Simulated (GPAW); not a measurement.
**TaN: what the settings do to the optical spectrum**

Aim: to see which settings the spectrum of TaN depends on, and what each costs.

Main program and level: GPAW 26.7.0; DFT, LDA, plane-wave PAW (GPAW data sets), scalar-relativistic, RPA, optical limit.

## Step 1: Set-up

Symmetry: Fm-3m, No. 225, cubic system. The conventional cell has a = 4.358 Å, b = 4.358 Å, c = 4.358 Å, α = 90.00°, β = 90.00°, γ = 90.00°. Nearest to Ta lie 6 N at 2.18 Å. Nearest to N lie 6 Ta at 2.18 Å. Farther neighbours and most contacts between anions are not listed.

As a file:

```cif
data_structure
_symmetry_space_group_name_H-M 'P 1'
_symmetry_Int_Tables_number 1
_cell_length_a 3.0816
_cell_length_b 3.0816
_cell_length_c 3.0816
_cell_angle_alpha 60.000
_cell_angle_beta 60.000
_cell_angle_gamma 60.000
_cell_volume 20.69
loop_
_atom_site_label
_atom_site_type_symbol
_atom_site_fract_x
_atom_site_fract_y
_atom_site_fract_z
_atom_site_occupancy
Ta1 Ta 0.50000 0.50000 0.50000 1
N2 N 0.00000 0.00000 0.00000 1
```

## Step 2: Ground state

The self-consistent density comes first; it also tells whether there is a gap, which decides the occupations and the need for a Drude term.

This step: DFT, LDA, plane-wave PAW (GPAW data sets), scalar-relativistic, ground state (GPAW 26.7.0).

gs.py reads:

```python
from ase import Atoms
from ase.dft.bandgap import bandgap
from gpaw import GPAW, PW, FermiDirac

atoms = Atoms(['Ta', 'N'],
              cell=[[0.000000000000, 2.179000000000, 2.179000000000],
                    [2.179000000000, 0.000000000000, 2.179000000000],
                    [2.179000000000, 2.179000000000, 0.000000000000]],
              scaled_positions=[[0.500000000000, 0.500000000000, 0.500000000000],
                                [0.000000000000, 0.000000000000, 0.000000000000]],
              pbc=[True, True, True])
atoms.calc = GPAW(mode=PW(450), xc='LDA', kpts={'size': (9, 9, 9), 'gamma': True},
                  occupations=FermiDirac(0.05), maxiter=150, txt='gs.txt')
print('energy (eV)', atoms.get_potential_energy())
print('Fermi level (eV)', atoms.calc.get_fermi_level())
print('valence electrons', atoms.calc.get_number_of_electrons())
print('gap (eV)', bandgap(atoms.calc, output=None)[0])
print('direct gap (eV)', bandgap(atoms.calc, direct=True, output=None)[0])
atoms.calc.write('gs.gpw')
```

The run is started by

```sh
OMP_NUM_THREADS=1 python gs.py
```

Numbers of over 12 decimals in the logs are rounded to 6 here.

Output:

```text
__  _  _
 | _ |_)|_||  |
 |__||  | ||/\| - 26.7.0

Versions:
  Python: 3.12.14
  ASE:    3.29.0
  Numpy:  2.5.5
  Scipy:  1.18.1
  Libxc:  7.0.0

Input parameters:
  mode=PW(ecut=450.000000),
  kpts=MonkhorstPack(size=(9, 9, 9), gamma=True),
  maxiter=150,
  occupations=Occupations(name='fermi-dirac', width=0.05, fixmagmom=False),
  xc=XC(name='LDA')

Diagonalizing LCAO Hamiltonian
Converting LCAO to pw mode

[...]
| band index |      eig [eV] | occ [0-2] |
|          0 |       -53.553 |     2.000 |
|        ... |               |           |
|          3 |       -19.989 |     2.000 |
|          4 |        -3.316 |     2.000 |
[...]
|         13 |        17.481 |     0.000 |
|         14 |        40.369 |     0.000 |

No gap
No difference between direct/indirect transitions

--- standard output ---
energy (eV) -21.259731
Fermi level (eV) 15.554773
valence electrons 18.0
gap (eV) 0.0
direct gap (eV) 0.0
[key lines of the parts left out:]
Converged in 8 steps
Free energy:     -21.263772
dipole moment: (-10.851213, -10.851213, -10.851213)  # |e|*Ang
```

The job ended after 4.8 s (1 thread of Arm Neoverse V2, shared host; peak memory 0.13 GiB).

This step gave:

| Item | Value |
| --- | --- |
| energy | -21.26 eV |
| Fermi energy | 15.55 eV |
| electrons | 18 |

There are states at the Fermi level within the smearing, so the occupations stay smeared and the carriers get a Drude term.

## Step 3: Bands for the response

At the fixed density, many empty bands are solved on the mesh of the response, since the spectrum sums over them.

This step: DFT, LDA, plane-wave PAW (GPAW data sets), scalar-relativistic, bands at fixed density (GPAW 26.7.0).

nscf.py reads:

```python
from ase.dft.bandgap import bandgap
from gpaw import GPAW, FermiDirac

calc = GPAW('gs.gpw').fixed_density(kpts={'size': (24, 24, 24), 'gamma': True}, nbands=28, convergence={'bands': 22},
                                    occupations=FermiDirac(0.05), txt='nscf.txt')
print('gap (eV)', bandgap(calc, output=None)[0])
print('direct gap (eV)', bandgap(calc, direct=True, output=None)[0])
print('top band over the Fermi level (eV)', min(calc.get_eigenvalues(kpt=k)[21] for k in range(len(calc.get_ibz_k_points()))) - calc.get_fermi_level())
calc.write('full.gpw', mode='all')
```

The run is started by

```sh
OMP_NUM_THREADS=1 python nscf.py
```

Output:

```text
Diagonalizing LCAO Hamiltonian
Converting LCAO to pw mode
convergence criteria:
- Maximum integral of absolute [eigenst]ate change: 4e-08 eV^2 / valence electron
maximum number of iterations: 150

SCF iterations
|iter     |      energy | eigst |  dens |
|iter:   1||             | +2.67 |       |
|iter:   2||             | +0.57 |       |
|iter:   3||             | -1.34 |       |
|iter:   4||             | -3.22 |       |
|iter:   5||             | -5.06 |       |
|iter:   6||             | -6.87 |       |
|iter:   7||             | -7.95c|       |
SCF steps: 7
  __  _  _
 | _ |_)|_||  |
 |__||  | ||/\| - 26.7.0

Versions:
  Python: 3.12.14
  ASE:    3.29.0
  Numpy:  2.5.5
  Scipy:  1.18.1
  Libxc:  7.0.0

Input parameters:
  mode=PW(ecut=450.000000),
  convergence={'bands': 22},
  gpts=array([16, 16, 16]),
  kpts=MonkhorstPack(size=(24, 24, 24), gamma=True),
  maxiter=150,
  nbands=28,
  occupations=Occupations(name='fermi-dirac', width=0.05, fixmagmom=False),
  parallel={},
  xc=XC(name='LDA')

--- standard output ---
gap (eV) 0.0
direct gap (eV) 0.0
top band over the Fermi level (eV) 27.539750
```

It took 60 s on 1 thread; peak memory 0.27 GiB.

## Step 4: Dielectric function, RPA

Local fields let the induced charge screen the field inside the cell, which as a rule lowers ε, most along directions where the density is uneven.

This step: DFT, LDA, plane-wave PAW (GPAW data sets), scalar-relativistic, RPA, optical limit (GPAW 26.7.0).

df.py reads:

```python
from gpaw.response.df import DielectricFunction

df = DielectricFunction('full.gpw', frequencies={'type': 'nonlinear', 'domega0': 0.03, 'omega2': 8},
                        ecut=80,
                        eta=0.15,
                        nbands=22,
                        rate=0.03,
                        txt='df.txt')
for direction in ['x']:
    df.get_dielectric_function(xc='RPA', direction=direction, filename=f'df_{direction}.csv')
```

The run is started by

```sh
OMP_NUM_THREADS=1 python df.py
```

Output:

```text
Using integrator: PointIntegrator
NonLinearFrequencyDescriptor(from 0.000 to 101.651 eV, 542 points)
Nonperiodic BCs:  [False False False]
Using integrator: PointIntegrator
NonLinearFrequencyDescriptor(from 0.000 to 101.651 eV, 542 points)
Nonperiodic BCs:  [False False False]
Using integrator: PointIntegrator

Calculating chi0 body with:
    Ground state adapter containing:
    Number of spins: 1
    Number of kpoints: 13824
    Number of irreducible kpoints: 413
    Number of completely occupied states: 8
    Number of partially occupied states: 13

[...]
Integral kind: spectral function wings

Calculating drude chi0 with:
    Number of frequency points:542
    Plasma frequency decay rate: 0.03 eV

    Ground state adapter containing:
    Number of spins: 1
    Number of kpoints: 13824
    Number of irreducible kpoints: 413
    Number of completely occupied states: 8
    Number of partially occupied states: 13

Symmetries of q_c:
    Direct symmetries (Uq -> q): 48
    Indirect symmetries (TUq -> q): 0
In total 48 allowed symmetries.

413 groups of equivalent kpoints. 97.012442% reduction.

Integral kind: intraband
Plasma frequency:
[[9.47-0.j 0.  +0.j 0.  +0.j]
 [0.  +0.j 9.47-0.j 0.  +0.j]
 [0.  +0.j 0.  +0.j 9.47-0.j]]
```

Elapsed: 19 s, on 1 thread; peak memory 0.26 GiB.

Numbers from this step:

| Item | Value |
| --- | --- |
| main peak of the optical conductivity above 1 eV, first axis | 10.16 eV |

The Im ε, E ∥ x by photon energy; read off at these points:

| photon energy (eV) | Im ε, E ∥ x |
| --- | --- |
| 0.5 | 108 |
| 1.0 | 17.9 |
| 1.5 | 7.49 |
| 2.0 | 5.59 |
| 2.5 | 3.53 |
| 3.0 | 2.21 |
| 3.5 | 2.22 |
| 4.0 | 2.62 |
| 4.5 | 3.50 |
| 5.0 | 3.98 |
| 5.5 | 4.36 |
| 6.0 | 5.72 |
| 6.5 | 6.50 |
| 7.0 | 6.74 |
| 7.5 | 6.35 |
| 8.0 | 6.78 |
| 8.5 | 7.39 |
| 9.0 | 6.50 |
| 9.5 | 6.88 |
| 10.0 | 6.52 |
| 10.5 | 5.86 |
| 11.0 | 5.95 |
| 11.5 | 5.31 |
| 12.0 | 4.91 |
| 12.5 | 3.81 |
| 13.0 | 2.49 |
| 13.5 | 1.97 |
| 14.0 | 1.85 |
| 14.5 | 1.67 |
| 15.0 | 1.38 |
| 15.5 | 1.20 |
| 16.0 | 1.18 |
| 16.5 | 1.00 |
| 17.0 | 1.09 |
| 17.5 | 1.19 |
| 18.0 | 1.15 |
| 18.5 | 1.04 |
| 19.0 | 0.968 |
| 19.5 | 0.894 |
| 20.0 | 0.848 |
| 20.5 | 1.19 |
| 21.0 | 1.17 |
| 21.5 | 1.19 |
| 22.0 | 1.09 |
| 22.5 | 1.06 |
| 23.0 | 0.889 |
| 23.5 | 0.735 |
| 24.0 | 0.570 |
| 24.5 | 0.472 |

## Step 5: Carrier damping, 0.01 eV

The Drude term's damping is changed.

Changes to df.py since step 4:

```diff
@@ -6,3 +6,3 @@
                         nbands=22,
-                        rate=0.03,
+                        rate=0.01,
                         txt='df.txt')
```

The run is started by

```sh
OMP_NUM_THREADS=1 python df.py
```

Output:

```text
Using integrator: PointIntegrator
NonLinearFrequencyDescriptor(from 0.000 to 101.651 eV, 542 points)
Nonperiodic BCs:  [False False False]
Using integrator: PointIntegrator
NonLinearFrequencyDescriptor(from 0.000 to 101.651 eV, 542 points)
Nonperiodic BCs:  [False False False]
Using integrator: PointIntegrator

Calculating chi0 body with:
    Ground state adapter containing:
    Number of spins: 1
    Number of kpoints: 13824
    Number of irreducible kpoints: 413
    Number of completely occupied states: 8
    Number of partially occupied states: 13

[...]
Integral kind: spectral function wings

Calculating drude chi0 with:
    Number of frequency points:542
    Plasma frequency decay rate: 0.01 eV

    Ground state adapter containing:
    Number of spins: 1
    Number of kpoints: 13824
    Number of irreducible kpoints: 413
    Number of completely occupied states: 8
    Number of partially occupied states: 13

Symmetries of q_c:
    Direct symmetries (Uq -> q): 48
    Indirect symmetries (TUq -> q): 0
In total 48 allowed symmetries.

413 groups of equivalent kpoints. 97.012442% reduction.

Integral kind: intraband
Plasma frequency:
[[9.47-0.j 0.  +0.j 0.  +0.j]
 [0.  +0.j 9.47-0.j 0.  +0.j]
 [0.  +0.j 0.  +0.j 9.47-0.j]]
```

Elapsed: 19 s, on 1 thread; peak memory 0.26 GiB.

The runs together. Table of Im ε by photon energy; read off at these points:

| photon energy (eV) | base run | carrier damping, 0.01 eV |
| --- | --- | --- |
| 0.5 | 108 | 79.3 |
| 1.0 | 17.9 | 14.3 |
| 1.5 | 7.49 | 6.43 |
| 2.0 | 5.59 | 5.14 |
| 2.5 | 3.53 | 3.30 |
| 3.0 | 2.21 | 2.08 |
| 3.5 | 2.22 | 2.13 |
| 4.0 | 2.62 | 2.56 |
| 4.5 | 3.50 | 3.46 |
| 5.0 | 3.98 | 3.95 |
| 5.5 | 4.36 | 4.34 |
| 6.0 | 5.72 | 5.71 |
| 6.5 | 6.50 | 6.48 |
| 7.0 | 6.74 | 6.73 |
| 7.5 | 6.35 | 6.34 |
| 8.0 | 6.78 | 6.77 |
| 8.5 | 7.39 | 7.39 |
| 9.0 | 6.50 | 6.49 |
| 9.5 | 6.88 | 6.87 |
| 10.0 | 6.52 | 6.51 |
| 10.5 | 5.86 | 5.86 |
| 11.0 | 5.95 | 5.94 |
| 11.5 | 5.31 | 5.31 |
| 12.0 | 4.91 | 4.90 |
| 12.5 | 3.81 | 3.81 |
| 13.0 | 2.49 | 2.49 |
| 13.5 | 1.97 | 1.97 |
| 14.0 | 1.85 | 1.85 |
| 14.5 | 1.67 | 1.67 |
| 15.0 | 1.38 | 1.38 |
| 15.5 | 1.20 | 1.20 |
| 16.0 | 1.18 | 1.18 |
| 16.5 | 1.00 | 1.00 |
| 17.0 | 1.09 | 1.09 |
| 17.5 | 1.19 | 1.19 |
| 18.0 | 1.15 | 1.15 |
| 18.5 | 1.04 | 1.04 |
| 19.0 | 0.968 | 0.968 |
| 19.5 | 0.894 | 0.894 |
| 20.0 | 0.848 | 0.848 |
| 20.5 | 1.19 | 1.19 |
| 21.0 | 1.17 | 1.17 |
| 21.5 | 1.19 | 1.19 |
| 22.0 | 1.09 | 1.09 |
| 22.5 | 1.06 | 1.06 |
| 23.0 | 0.889 | 0.888 |
| 23.5 | 0.735 | 0.735 |
| 24.0 | 0.570 | 0.569 |
| 24.5 | 0.472 | 0.472 |

The conductivity's main peak above 1 eV stays at 10.2 eV, at about the same cost with the bands' step included (this step alone took 19 s, against 19 s).

## Step 6: One more variant

In this try the input is made faulty on purpose, to show what that does.

This step: DFT, LDA, plane-wave PAW (GPAW data sets), scalar-relativistic, linear-response TDDFT with the alda2 kernel, optical limit (GPAW 26.7.0).

df.py reads:

```python
from gpaw.response.df import DielectricFunction

df = DielectricFunction('full.gpw', frequencies={'type': 'nonlinear', 'domega0': 0.03, 'omega2': 8},
                        ecut=80,
                        eta=0.15,
                        nbands=22,
                        rate=0.03,
                        txt='df.txt')
for direction in ['x']:
    df.get_dielectric_function(xc='ALDA2', direction=direction, filename=f'df_{direction}.csv')
```

The run is started by

```sh
OMP_NUM_THREADS=1 python df.py
```

Output:

```text
Using integrator: PointIntegrator
NonLinearFrequencyDescriptor(from 0.000 to 101.651 eV, 542 points)
Nonperiodic BCs:  [False False False]
Using integrator: PointIntegrator
NonLinearFrequencyDescriptor(from 0.000 to 101.651 eV, 542 points)
Nonperiodic BCs:  [False False False]
Using integrator: PointIntegrator

Calculating chi0 body with:
    Ground state adapter containing:
    Number of spins: 1
    Number of kpoints: 13824
    Number of irreducible kpoints: 413
    Number of completely occupied states: 8
    Number of partially occupied states: 13

    Linear response parametrization:
    q_c: [0.0, 0.0, 0.0]
    Number of frequency points: 542
    Planewave cutoff: 80.0
    Number of bands: 22
    Number of planewaves: 27
    Broadening (eta): 0.15

Integrating chi0 body.

Symmetries of q_c:
    Direct symmetries (Uq -> q): 48
    Indirect symmetries (TUq -> q): 0
In total 48 allowed symmetries.

413 groups of equivalent kpoints. 97.012442% reduction.

Integral kind: spectral function

Calculating chi0 optical extensions with:
    Ground state adapter containing:
    Number of spins: 1
    Number of kpoints: 13824
    Number of irreducible kpoints: 413
    Number of completely occupied states: 8
    Number of partially occupied states: 13

    Linear response parametrization:
    Number of frequency points: 542
    Planewave cutoff: 80.0
    Number of bands: 22
    Number of planewaves: 27
    Broadening (eta): 0.15
Integrating chi0 head and wings.

Symmetries of q_c:
    Direct symmetries (Uq -> q): 48
    Indirect symmetries (TUq -> q): 0
In total 48 allowed symmetries.

413 groups of equivalent kpoints. 97.012442% reduction.

Integral kind: spectral function wings

Calculating drude chi0 with:
    Number of frequency points:542
    Plasma frequency decay rate: 0.03 eV

    Ground state adapter containing:
    Number of spins: 1
    Number of kpoints: 13824
    Number of irreducible kpoints: 413
    Number of completely occupied states: 8
    Number of partially occupied states: 13

Symmetries of q_c:
    Direct symmetries (Uq -> q): 48
    Indirect symmetries (TUq -> q): 0
In total 48 allowed symmetries.

413 groups of equivalent kpoints. 97.012442% reduction.

Integral kind: intraband
Plasma frequency:
[[9.47-0.j 0.  +0.j 0.  +0.j]
 [0.  +0.j 9.47-0.j 0.  +0.j]
 [0.  +0.j 0.  +0.j 9.47-0.j]]

--- standard output ---
[traceback left out]
AssertionError
```

It took 19 s on 1 thread; peak memory 0.26 GiB.

The run ended with an error.

The fault put into the input: a kernel that the program lacks.

The cure is a kernel that the program knows, such as RPA or ALDA.

## Step 7: Tetrahedron sum

Another way to do the sum over the zone.

This step: DFT, LDA, plane-wave PAW (GPAW data sets), scalar-relativistic, RPA, optical limit (GPAW 26.7.0).

Changes to df.py since step 6:

```diff
@@ -6,2 +6,3 @@
                         nbands=22,
+                        integrationmode='tetrahedron integration',
                         rate=0.03,
@@ -9,2 +10,2 @@
 for direction in ['x']:
-    df.get_dielectric_function(xc='ALDA2', direction=direction, filename=f'df_{direction}.csv')
+    df.get_dielectric_function(xc='RPA', direction=direction, filename=f'df_{direction}.csv')
```

The run is started by

```sh
OMP_NUM_THREADS=1 python df.py
```

Output:

```text
Using integrator: TetrahedronIntegrator
NonLinearFrequencyDescriptor(from 0.000 to 101.651 eV, 542 points)
Nonperiodic BCs:  [False False False]
Using integrator: TetrahedronIntegrator
NonLinearFrequencyDescriptor(from 0.000 to 101.651 eV, 542 points)
Nonperiodic BCs:  [False False False]
Using integrator: TetrahedronIntegrator

Calculating chi0 body with:
    Ground state adapter containing:
    Number of spins: 1
    Number of kpoints: 13824
    Number of irreducible kpoints: 413
    Number of completely occupied states: 8
    Number of partially occupied states: 13

[...]
In total 48 allowed symmetries.

413 groups of equivalent kpoints. 97.012442% reduction.

Calculating drude chi0 with:
    Number of frequency points:542
    Plasma frequency decay rate: 0.03 eV

    Ground state adapter containing:
    Number of spins: 1
    Number of kpoints: 13824
    Number of irreducible kpoints: 413
    Number of completely occupied states: 8
    Number of partially occupied states: 13

Symmetries of q_c:
    Direct symmetries (Uq -> q): 48
    Indirect symmetries (TUq -> q): 0
In total 48 allowed symmetries.

413 groups of equivalent kpoints. 97.012442% reduction.

Plasma frequency:
[[9.46-0.j 0.  -0.j 0.  -0.j]
 [0.  +0.j 9.46-0.j 0.  +0.j]
 [0.  +0.j 0.  +0.j 9.46-0.j]]
```

Elapsed: 25 s, on 1 thread; peak memory 0.26 GiB.

Read-outs, printed or worked out from the files:

| Item | Value |
| --- | --- |
| main peak of the optical conductivity above 1 eV, first axis | 9.802 eV |

The tetrahedron sum gives smoother curves; where it departs from the point sum, at least one of the two isn't converged on this mesh.

The runs together. The Im ε by photon energy; read off at these points:

| photon energy (eV) | base run | tetrahedron sum |
| --- | --- | --- |
| 1 | 17.9 | 183 |
| 2 | 5.59 | 17.6 |
| 3 | 2.21 | 4.34 |
| 4 | 2.62 | 3.31 |
| 5 | 3.98 | 4.30 |
| 6 | 5.72 | 5.54 |
| 7 | 6.74 | 6.59 |
| 8 | 6.78 | 6.93 |
| 9 | 6.50 | 6.76 |
| 10 | 6.52 | 6.65 |
| 11 | 5.95 | 5.93 |
| 12 | 4.91 | 5.03 |
| 13 | 2.49 | 2.45 |
| 14 | 1.85 | 1.84 |
| 15 | 1.38 | 1.38 |
| 16 | 1.18 | 1.15 |
| 17 | 1.09 | 1.09 |
| 18 | 1.15 | 1.18 |
| 19 | 0.968 | 0.975 |
| 20 | 0.848 | 0.849 |
| 21 | 1.17 | 1.17 |
| 22 | 1.09 | 1.11 |
| 23 | 0.889 | 0.914 |
| 24 | 0.570 | 0.578 |

The conductivity's main peak above 1 eV goes from 10.2 to 9.80 eV, at about the same cost with the bands' step included (this step alone took 25 s, against 19 s).

## Step 8: Runs side by side

Missteps, static runs and runs along another axis are left out of this table.

Times include the step that made the bands; memory is that of the last step alone.

Times are for 1 thread of Arm Neoverse V2, shared host. The runs compared:

| no. | run | main peak of the optical conductivity above 1 eV, first axis (eV) | time | memory (GiB) |
| --- | --- | --- | --- | --- |
| 1 | dielectric function, RPA | 10.16 | 78 s | 0.26 |
| 2 | carrier damping, 0.01 eV | 10.16 | 78 s | 0.26 |
| 3 | tetrahedron sum | 9.802 | 84 s | 0.26 |

## Step 9: What came out

```
main peak of the optical conductivity above 1 eV, first axis : 10.2 eV
```

What this shows: The conductivity's main peak above 1 eV, missteps apart, moves most in “tetrahedron sum” (-4 %). It changes by under 1 % in “carrier damping, 0.01 eV”. The carriers' damping of 0.03 eV is typed, not computed; it shapes the response at the lowest energies. Spin-orbit coupling is left out although heavy atoms are present. The sum runs over mesh points, so small or evenly spaced maxima can still be ripples of the mesh. In this version of GPAW the matrix elements of the optical limit are incomplete, which can lower ε − 1 by up to a tenth where first-row anions or d states rule, and shift it by more in d metals. GPAW's carrier term has the form −ωp²/(ω + i·rate)², which damps like twice the rate and fails at low energy, so the curves leave the lowest energies out.

[Machine, clock and banner lines and Python warnings are left out of the logs.]

[Logs are printed without paths, hosts, clocks, repeated set-up lines and the standing remarks that a program may print on its own settings, such as how far it seeks lower states.]

[Hosts, paths, dates, database ids (printed as entryN), source tags and the programs' standing remarks are cut or masked in the printed files.]
